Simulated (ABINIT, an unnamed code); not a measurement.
# NaHO (R3m): G0W0 with ABINIT, start to end, part 2 of 3

How does a plane-wave GW calculation on NaHO (R3m) run from the first input to the gap?

ABINIT 10.8.3.22 (patched build); LDA and many-body steps on it, plane waves. Known limits of the many-body steps: not at the basis limit; coarse k mesh.

So far. Step 2 (Ground state): The gap is direct, at Γ.

## (3) Bands along the symmetry lines

Level of this step: DFT, LDA, plane waves, norm-conserving pseudopotentials (ABINIT).

The cheap functional maps the bands first; the places of the edges decide which points the dearer methods must see.

run.abi reads:

```
acell 3*1.0 Angstrom
rprim 
  1.905653384186 1.100229494321 2.540512334809
  -1.905653384186 1.100229494321 2.540512334809
  -0.000000000000 -2.200458988704 2.540512334782
ntypat 3
znucl 11 1 8
natom 3
typat 1 2 3
xred 
  0.014030000000 0.014030000000 0.014030000000
  0.613306000000 0.613306000000 0.613306000000
  0.485869000000 0.485869000000 0.485869000000
pp_dirpath "pseudos"
pseudos "Na.upf, H.upf, O.upf"
ecut 38
iscf -2
irdden 1
kptopt 0
nkpt 59
kpt 
  0.00000000 0.00000000 0.00000000
  0.06250000 0.06250000 0.06250000
  0.12500000 0.12500000 0.12500000
  0.18750000 0.18750000 0.18750000
  0.25000000 0.25000000 0.25000000
  0.31250000 0.31250000 0.31250000
  0.37500000 0.37500000 0.37500000
  0.43750000 0.43750000 0.43750000
  0.50000000 0.50000000 0.50000000
  0.52603725 0.47396275 0.50000000
  0.55207450 0.44792550 0.50000000
  0.57811176 0.42188824 0.50000000
  0.60414901 0.39585099 0.50000000
  0.63018626 0.36981374 0.50000000
  0.65622351 0.34377649 0.50000000
  0.68226077 0.31773923 0.50000000
  0.70829802 0.29170198 0.50000000
  0.50000000 -0.29170198 0.29170198
  0.50000000 -0.25523923 0.25523923
  0.50000000 -0.21877649 0.21877649
  0.50000000 -0.18231374 0.18231374
  0.50000000 -0.14585099 0.14585099
  0.50000000 -0.10938824 0.10938824
  0.50000000 -0.07292550 0.07292550
  0.50000000 -0.03646275 0.03646275
  0.50000000 0.00000000 0.00000000
  0.43750000 0.00000000 0.00000000
  0.37500000 0.00000000 0.00000000
  0.31250000 0.00000000 0.00000000
  0.25000000 0.00000000 0.00000000
  0.18750000 0.00000000 0.00000000
  0.12500000 0.00000000 0.00000000
  0.06250000 0.00000000 0.00000000
  0.00000000 0.00000000 0.00000000
  0.04948137 -0.04948137 0.00000000
  0.09896275 -0.09896275 0.00000000
  0.14844412 -0.14844412 0.00000000
  0.19792550 -0.19792550 0.00000000
  0.24740687 -0.24740687 0.00000000
  0.29688824 -0.29688824 0.00000000
  0.34636962 -0.34636962 0.00000000
  0.39585099 -0.39585099 -0.00000000
  0.60414901 0.00000000 0.39585099
  0.59113038 0.00000000 0.40886962
  0.57811176 0.00000000 0.42188824
  0.56509313 0.00000000 0.43490687
  0.55207450 0.00000000 0.44792550
  0.53905588 0.00000000 0.46094412
  0.52603725 0.00000000 0.47396275
  0.51301863 0.00000000 0.48698137
  0.50000000 0.00000000 0.50000000
  0.43750000 0.00000000 0.43750000
  0.37500000 0.00000000 0.37500000
  0.31250000 0.00000000 0.31250000
  0.25000000 0.00000000 0.25000000
  0.18750000 0.00000000 0.18750000
  0.12500000 0.00000000 0.12500000
  0.06250000 0.00000000 0.06250000
  0.00000000 0.00000000 0.00000000
istwfk *1
nband 15
nbdbuf 2
tolwfr 1e-08
nstep 40
prtwf 0
prtvol 0
indata_prefix "in"
outdata_prefix "out"
tmpdata_prefix "tmp"
```

Started as:

```sh
$ abinit run.abi > log
```

Numbers of over 12 decimals in the logs are rounded to 6 here.

The log of the run:

```text
.Version 10.8.3.22 of ABINIT. v10.8.2 released Aug 2026.

 Symmetries : space group R3 m (#160); Bravais hR (rhombohedral)
[... echo of the input left out ...]
== DATASET  1 ==================================================================
-   mpi_nproc: 1, omp_nthreads: -1 (-1 if OMP is not activated)

--- !DatasetInfo
iteration_state: {dtset: 1, }
dimensions: {natom: 3, nkpt: 59, mband: 15, nsppol: 1, nspinor: 1, nspden: 1, mpw: 2432, }
cutoff_energies: {ecut:  38.0, pawecutdg:  -1.0, }
electrons: {nelect:   1.60000000E+01, charge:   0.00000000E+00, occopt:   1.00000000E+00, tsmear:   1.00000000E-02, }

 Real(R)+Recip(G) space primitive vectors, cartesian coordinates (Bohr,Bohr^-1):
 R(1)=  3.6011630  2.0791324  4.8008725  G(1)=  0.1388440  0.0801616  0.0694318
 R(2)= -3.6011630  2.0791324  4.8008725  G(2)= -0.1388440  0.0801616  0.0694318
 R(3)=  0.0000000 -4.1582648  4.8008725  G(3)=  0.0000000 -0.1603233  0.0694318
 Unit cell volume ucvol=  2.1567329E+02 bohr^3
 Angles (23,13,12)=  6.90815328E+01  6.90815328E+01  6.90815328E+01 degrees

 getcut: wavevector=  0.0000  0.0000  0.0000  ngfft=  36  36  36
         ecut(hartree)=     38.000   => boxcut(ratio)=   2.04363

--- Pseudopotential description ------------------------------------------------
- Na Generated using ONCVPSP code by D. R. Hamann
- 11.00000   9.00000  180309                  znucl, zion, pspdat
12 -1012 1 -1 1968                            pspcod,pspxc,lmax,lloc,mmax
     nproj     2     2     0
  pspatm : epsatm=    9.37365322
         --- l  ekb(1:nproj) -->
             0    2.664741   -0.674314
             1   -6.796556   -2.419774
 pspatm: atomic psp has been read  and splines computed

- H Generated using ONCVPSP code by D. R. Hamann
-  1.00000   1.00000  180309                  znucl, zion, pspdat
12 -1012 1 -1 1180                            pspcod,pspxc,lmax,lloc,mmax
     nproj     2     1     0
  pspatm : epsatm=    0.35439867
         --- l  ekb(1:nproj) -->
             0   -1.665338   -0.519510
             1   -0.275071
 pspatm: atomic psp has been read  and splines computed

- O Generated using ONCVPSP code by D. R. Hamann
-  8.00000   6.00000  201201                  znucl, zion, pspdat
12 -1012 2 -1 926                             pspcod,pspxc,lmax,lloc,mmax
     nproj     2     2     1
  pspatm : epsatm=    6.27558587
         --- l  ekb(1:nproj) -->
[...]
2   -1.033686
 pspatm: atomic psp has been read  and splines computed

--------------------------------------------------------------------------------

================================================================================
 prteigrs : about to open file out_EIG
 Non-SCF case, kpt    1 (  0.00000  0.00000  0.00000), residuals and eigenvalues=
  3.09E-09  4.49E-09  6.53E-09  1.60E-09  7.65E-09  6.53E-09  2.83E-09  5.31E-09
[...]
6.99E-09  2.74E-09  1.19E-09  3.90E-09  2.72E-09  3.04E-09  2.00E-08
[...]
Non-SCF case, kpt   58 (  0.06250  0.00000  0.06250), residuals and eigenvalues=
[...]
Non-SCF case, kpt   59 (  0.00000  0.00000  0.00000), residuals and eigenvalues=
[...]
-1.8105E+00 -7.9962E-01 -7.9962E-01 -7.9887E-01 -6.4460E-01 -1.4598E-01
 -2.5807E-02 -2.5807E-02  8.7194E-02  4.4655E-01  4.4655E-01  4.5892E-01
[...]
--- !ResultsGS
iteration_state: {dtset: 1, }
comment   : Summary of ground state results
lattice_vectors:
- [  3.6011630,   2.0791324,   4.8008725, ]
- [ -3.6011630,   2.0791324,   4.8008725, ]
- [ -0.0000000,  -4.1582648,   4.8008725, ]
lattice_lengths: [   6.35134,    6.35134,    6.35134, ]
lattice_angles: [ 69.082,  69.082,  69.082, ] # degrees, (23, 13, 12)
lattice_volume:   2.1567329E+02
convergence: {deltae:  0.000E+00, res2:  0.000E+00, residm:  9.995E-09, diffor:  0.000E+00, }
etotal    :  -6.27573948E+01
entropy   :   0.00000000E+00
fermie    :  -2.58065891E-02
cartesian_stress_tensor: null
pressure_GPa: null
xred      :
- [  1.4030E-02,   1.4030E-02,   1.4030E-02, Na]
- [  6.1331E-01,   6.1331E-01,   6.1331E-01,  H]
- [  4.8587E-01,   4.8587E-01,   4.8587E-01,  O]
cartesian_forces: null
force_length_stats: {min: null, max: null, mean: null, }

 Integrated electronic density in atomic spheres:
 ------------------------------------------------
 Atom  Sphere_radius  Integrated_density
[...]
================================================================================

 ----iterations are completed or convergence reached----

 Mean square residual over all n,k,spin=   40.089E-10; max=  99.948E-10
 reduced coordinates (array xred) for    3 atoms
[...]
0.613306000000      0.613306000000      0.613306000000
       0.485869000000      0.485869000000      0.485869000000

 cartesian coordinates (angstrom) at end:
    1     -0.000000    -8.7e-13     0.106930
    2     -0.000000    -3.803e-11     4.674334
    3      0.000000    -3.012e-11     3.703069
 length scales=  1.889726125908  1.889726125908  1.889726125908 bohr
              =  1.000000000000  1.000000000000  1.000000000000 angstroms
 prteigrs : about to open file out_EIG
 Eigenvalues (hartree) for nkpt=  59  k points:
 kpt#   1, nband= 15, wtk=  1.00000, kpt=  0.0000  0.0000  0.0000 (reduced coord)
[...]
kpt#   2, nband= 15, wtk=  1.00000, kpt=  0.0625  0.0625  0.0625 (reduced coord)
[...]
kpt#   3, nband= 15, wtk=  1.00000, kpt=  0.1250  0.1250  0.1250 (reduced coord)
[...]
kpt#  58, nband= 15, wtk=  1.00000, kpt=  0.0625  0.0000  0.0625 (reduced coord)
  -1.81050   -0.79974   -0.79967   -0.79896   -0.64390   -0.14807   -0.02891   -0.02704
   0.09484    0.42754    0.44791    0.46854    0.59884    0.62853    0.64019
 kpt#  59, nband= 15, wtk=  1.00000, kpt=  0.0000  0.0000  0.0000 (reduced coord)
  -1.81051   -0.79962   -0.79962   -0.79887   -0.64460   -0.14598   -0.02581   -0.02581
   0.08719    0.44655    0.44655    0.45892    0.59542    0.63627    0.63627

== END DATASET(S) ==============================================================
================================================================================

 -outvars: echo values of variables after computation  --------
            nband          15
             nkpt          59
          spgroup         160
 [... the other variables as echoed above ...]

 Calculation completed.
```

This step gave:

```yaml
gap: 3.075 eV
k_of_the_valence_top: 0, 0, 0
k_of_the_conduction_bottom: 0, 0, 0
least_direct_gap: 3.075 eV
```

The gap is 3.075 eV, as in the run before at this level.

The electronic bands at the labelled points (eV, zero at the top of the highest filled band; v1 is the highest filled band, c1 the lowest empty one):

```
     point      v4     v3     v2     v1    c1     c2     c3     c4
         Γ  -16.84  -3.27   0.00   0.00  3.07  12.85  12.85  13.19
   halfway  -16.58  -4.30  -0.28  -0.28  5.31  10.03  13.48  13.48
         T  -16.31  -5.07  -0.53  -0.53  7.00   9.61  12.93  12.93
   halfway  -16.34  -4.91  -0.71  -0.58  7.50   9.64  11.59  13.01
        H2  -16.40  -4.54  -0.91  -0.77  8.13   9.94  10.30  12.34
jump to H0  -16.40  -4.54  -0.91  -0.77  8.13   9.94  10.30  12.34
   halfway  -16.48  -4.12  -1.18  -0.59  7.19   9.16  11.59  13.69
         L  -16.50  -4.06  -1.34  -0.10  6.18   8.92  13.59  14.61
   halfway  -16.67  -3.63  -0.89  -0.05  4.69  10.32  13.39  14.33
         Γ  -16.84  -3.27   0.00   0.00  3.07  12.85  12.85  13.19
   halfway  -16.61  -3.66  -1.21  -0.24  5.44  10.28  12.16  14.77
        S0  -16.46  -4.32  -1.04  -0.62  7.75   9.44   9.99  13.67
jump to S2  -16.46  -4.32  -1.04  -0.62  7.75   9.44   9.99  13.67
   halfway  -16.46  -4.41  -0.85  -0.66  7.88   8.96  10.01  13.59
         F  -16.46  -4.44  -0.77  -0.68  7.90   8.79  10.01  13.63
   halfway  -16.62  -3.94  -0.57  -0.41  5.40   9.87  13.28  13.28
         Γ  -16.84  -3.27   0.00   0.00  3.07  12.85  12.85  13.19
```

The electronic bands as a text plot (rows in eV, shown from -8.0 to 9.1 only; labels by their first letter):

```
    8.7 |                    +++++                   +++++
    8.0 |             +++++                        ++++++
    7.3 |          +++     ++                     +      +
    6.6 |       +++          +++                 +        +
    5.9 |      +                +++            ++
    5.2 |    ++                    +          +            +
    4.5 |   +                       +++      +              ++
    3.7 |  +                           +   ++                 +
    3.0 |++                             +++                    ++
    2.3 |
    1.6 |
    0.9 |
    0.2 |***                   ***************                ***
   -0.5 |   *******************      ***   ** *****************
   -1.2 |               *************        ********
   -2.0 |
   -2.7 |
   -3.4 |***                        ***********             *****
   -4.1 |   ***          ***********           *************
   -4.8 |      **********
   -5.5 |
   -6.2 |
   -6.9 |
   -7.6 |
         Γ         T   H|H      L        Γ        S|S F         Γ
```

## (4) Empty states on the mesh, 4×4×4 mesh, 27 bands

The sums over transitions need many empty states on a uniform mesh; this step solves for them.

run.abi reads:

```
acell 3*1.0 Angstrom
rprim 
  1.905653384186 1.100229494321 2.540512334809
  -1.905653384186 1.100229494321 2.540512334809
  -0.000000000000 -2.200458988704 2.540512334782
ntypat 3
znucl 11 1 8
natom 3
typat 1 2 3
xred 
  0.014030000000 0.014030000000 0.014030000000
  0.613306000000 0.613306000000 0.613306000000
  0.485869000000 0.485869000000 0.485869000000
pp_dirpath "pseudos"
pseudos "Na.upf, H.upf, O.upf"
ecut 38
ngkpt 4 4 4
nshiftk 1
shiftk 0 0 0
kptopt 1
chksymbreak 0
iscf -2
irdden 1
istwfk *1
nband 27
nbdbuf 4
tolwfr 1e-09
nstep 60
prtvol 0
indata_prefix "in"
outdata_prefix "out"
tmpdata_prefix "tmp"
```

Started as:

```sh
$ abinit run.abi > log
```

The log of the run:

```text
.Version 10.8.3.22 of ABINIT. v10.8.2 released Aug 2026.

 Symmetries : space group R3 m (#160); Bravais hR (rhombohedral)
[... echo of the input left out ...]
== DATASET  1 ==================================================================
-   mpi_nproc: 1, omp_nthreads: -1 (-1 if OMP is not activated)

--- !DatasetInfo
iteration_state: {dtset: 1, }
dimensions: {natom: 3, nkpt: 13, mband: 27, nsppol: 1, nspinor: 1, nspden: 1, mpw: 2428, }
cutoff_energies: {ecut:  38.0, pawecutdg:  -1.0, }
electrons: {nelect:   1.60000000E+01, charge:   0.00000000E+00, occopt:   1.00000000E+00, tsmear:   1.00000000E-02, }

 Real(R)+Recip(G) space primitive vectors, cartesian coordinates (Bohr,Bohr^-1):
 R(1)=  3.6011630  2.0791324  4.8008725  G(1)=  0.1388440  0.0801616  0.0694318
 R(2)= -3.6011630  2.0791324  4.8008725  G(2)= -0.1388440  0.0801616  0.0694318
 R(3)=  0.0000000 -4.1582648  4.8008725  G(3)=  0.0000000 -0.1603233  0.0694318
 Unit cell volume ucvol=  2.1567329E+02 bohr^3
 Angles (23,13,12)=  6.90815328E+01  6.90815328E+01  6.90815328E+01 degrees

 getcut: wavevector=  0.0000  0.0000  0.0000  ngfft=  36  36  36
         ecut(hartree)=     38.000   => boxcut(ratio)=   2.04363

--- Pseudopotential description ------------------------------------------------
- Na Generated using ONCVPSP code by D. R. Hamann
- 11.00000   9.00000  180309                  znucl, zion, pspdat
12 -1012 1 -1 1968                            pspcod,pspxc,lmax,lloc,mmax
     nproj     2     2     0
  pspatm : epsatm=    9.37365322
         --- l  ekb(1:nproj) -->
             0    2.664741   -0.674314
             1   -6.796556   -2.419774
 pspatm: atomic psp has been read  and splines computed

- H Generated using ONCVPSP code by D. R. Hamann
-  1.00000   1.00000  180309                  znucl, zion, pspdat
12 -1012 1 -1 1180                            pspcod,pspxc,lmax,lloc,mmax
     nproj     2     1     0
  pspatm : epsatm=    0.35439867
         --- l  ekb(1:nproj) -->
             0   -1.665338   -0.519510
             1   -0.275071
 pspatm: atomic psp has been read  and splines computed

- O Generated using ONCVPSP code by D. R. Hamann
-  8.00000   6.00000  201201                  znucl, zion, pspdat
12 -1012 2 -1 926                             pspcod,pspxc,lmax,lloc,mmax
     nproj     2     2     1
  pspatm : epsatm=    6.27558587
         --- l  ekb(1:nproj) -->
[...]
2   -1.033686
 pspatm: atomic psp has been read  and splines computed

--------------------------------------------------------------------------------

================================================================================
 prteigrs : about to open file out_EIG
 Non-SCF case, kpt    1 (  0.00000  0.00000  0.00000), residuals and eigenvalues=
  1.46E-10  1.39E-10  2.21E-10  1.15E-10  1.14E-10  3.77E-10  9.73E-11  3.29E-10
  1.49E-10  5.76E-11  1.09E-10  1.44E-10  1.04E-10  1.29E-10  3.84E-10  3.28E-10
  7.44E-10  7.70E-10  6.16E-11  7.39E-11  3.00E-10  8.08E-10  3.58E-10  7.77E-10
[...]
-1.8105E+00 -7.9962E-01 -7.9962E-01 -7.9887E-01 -6.4460E-01 -1.4598E-01
 -2.5807E-02 -2.5807E-02  8.7194E-02  4.4655E-01  4.4655E-01  4.5892E-01
  5.9542E-01  6.3627E-01  6.3627E-01  7.0792E-01  7.0792E-01  8.2733E-01
  9.4200E-01  9.4200E-01  9.4787E-01  1.0656E+00  1.2688E+00  1.2688E+00
[...]
prteigrs : prtvol=0 or 1, do not print more k-points.

--- !ResultsGS
iteration_state: {dtset: 1, }
comment   : Summary of ground state results
lattice_vectors:
- [  3.6011630,   2.0791324,   4.8008725, ]
- [ -3.6011630,   2.0791324,   4.8008725, ]
- [ -0.0000000,  -4.1582648,   4.8008725, ]
lattice_lengths: [   6.35134,    6.35134,    6.35134, ]
lattice_angles: [ 69.082,  69.082,  69.082, ] # degrees, (23, 13, 12)
lattice_volume:   2.1567329E+02
convergence: {deltae:  0.000E+00, res2:  0.000E+00, residm:  9.967E-10, diffor:  0.000E+00, }
etotal    :  -6.27573948E+01
entropy   :   0.00000000E+00
fermie    :  -2.58065891E-02
cartesian_stress_tensor: null
pressure_GPa: null
xred      :
- [  1.4030E-02,   1.4030E-02,   1.4030E-02, Na]
- [  6.1331E-01,   6.1331E-01,   6.1331E-01,  H]
- [  4.8587E-01,   4.8587E-01,   4.8587E-01,  O]
cartesian_forces: null
force_length_stats: {min: null, max: null, mean: null, }

 Integrated electronic density in atomic spheres:
 ------------------------------------------------
 Atom  Sphere_radius  Integrated_density
[...]
================================================================================

 ----iterations are completed or convergence reached----

 Mean square residual over all n,k,spin=   34.568E-11; max=  99.665E-11
 reduced coordinates (array xred) for    3 atoms
[...]
0.485869000000      0.485869000000      0.485869000000

 cartesian coordinates (angstrom) at end:
    1     -0.000000    -8.7e-13     0.106930
    2     -0.000000    -3.803e-11     4.674334
    3      0.000000    -3.012e-11     3.703069
 length scales=  1.889726125908  1.889726125908  1.889726125908 bohr
              =  1.000000000000  1.000000000000  1.000000000000 angstroms
 prteigrs : about to open file out_EIG
 Eigenvalues (hartree) for nkpt=  13  k points:
 kpt#   1, nband= 27, wtk=  0.01563, kpt=  0.0000  0.0000  0.0000 (reduced coord)
  -1.81051   -0.79962   -0.79962   -0.79887   -0.64460   -0.14598   -0.02581   -0.02581
   0.08719    0.44655    0.44655    0.45892    0.59542    0.63627    0.63627    0.70792
   0.70792    0.82733    0.94200    0.94200    0.94787    1.06558    1.26880    1.26880
   1.29021    1.36053    1.49916
 prteigrs : prtvol=0 or 1, do not print more k-points.

== END DATASET(S) ==============================================================
================================================================================

 -outvars: echo values of variables after computation  --------
            nband          27
             nkpt          13
          spgroup         160
 [... the other variables as echoed above ...]

 Calculation completed.
```

Numbers from this step:

| Property | Result |
| --- | --- |
| gap | 3.075 eV |
| k of the valence top | 0, 0, 0 |
| k of the conduction bottom | 0, 0, 0 |
| least direct gap | 3.075 eV |
| k points computed | 13 |
| lowest point of the top converged band, above the valence top | 31.43 eV |

On this mesh the gap is 3.075 eV.

(Continued in part 3 of 3.)

[Paths, hosts, dates, memory and timing lines, banners, echoed tables and standing remarks are left out of the program output.]

[Logs are printed without paths, hosts, clocks, repeated set-up lines and the standing remarks that a program may print on its own settings, such as how far it seeks lower states.]

[Runs of the session that timed out or met a known fault of the program may be left out.]

[Hosts, paths, dates, database ids (printed as entryN), source tags and the programs' standing remarks are cut or masked in the printed files.]

[G0W0 gaps are taken among the corrected bands and points alone; a level outside them can change the order at an edge.]

[Where the unnamed code stands beside ABINIT at settings called matched, ABINIT's density can come from a denser mesh and the files from another edition; pairs whose starting gaps differed by over 0.03 eV were left out, so agreement reads better than it is.]
